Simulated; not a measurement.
Planning a run of the program on TiPbO3 (P4mm). The input:

```yaml
crystal:
  lattice:
    - [3.8992, 0.0, 0.0]
    - [0.0, 3.8992, 0.0]
    - [0.0, 0.0, 4.1499]
  atoms:
    - { symbol: Ti, position: [0.5, 0.5, 0.5382] }
    - { symbol: Pb, position: [0.0, 0.0, 0.0] }
    - { symbol: O, position: [0.5, 0.5, 0.113] }
    - { symbol: O, position: [0.5, 0.0, 0.615] }
    - { symbol: O, position: [0.0, 0.5, 0.615] }
kpoints:
  mp_grid: { grid: [4, 4, 4] }
hamiltonian:
  xc: r2scan
scf:
  occupations: { method: fixed }
gw:
  n_empty_bands: 499
  ecut_chi: 230.0
  qp_bands: [v2, c2]
  qp_kpoints: band_edges
  screening: { model: contour_deformation }
```

```sh
dft run input.yaml --threads 3 --pin off --max-ram 92160MiB --backend cuda --events-out ev --progress --plain --runs-dir out --devices 1 --max-vram 13GiB  # rebuilt from the run's record
```

Q: Estimate wall time and host memory on 1 × NVIDIA H100 80GB HBM3 (shared by 6 runs) with 3 threads of AMD EPYC 7R13 (Zen 3), shared host.

It took 39 s; on shared hardware allow 20 s to 78 s. Peak host memory was 2.2 GiB. The sizes that set the cost: 1591 plane waves a state, 18 irreducible k points, 521 bands summed, 487 plane waves in the screening and 8 SCF cycles.

The screening grows as filled bands × empty bands × pairs of k points, times the square of the screening basis for the matrix.

[Paths, hosts, dates, memory and timing lines, banners, echoed tables and standing remarks are left out of the program output.]

[Logs are printed without paths, hosts, clocks, repeated set-up lines and the standing remarks that a program may print on its own settings, such as how far it seeks lower states.]

[Runs of the session that timed out or met a known fault of the program may be left out.]

[Cells called generated may have been cut or substituted from an entry of the Crystallography Open Database or the Materials Project.]

[Hosts, paths, dates, database ids (printed as entryN), source tags and the programs' standing remarks are cut or masked in the printed files.]
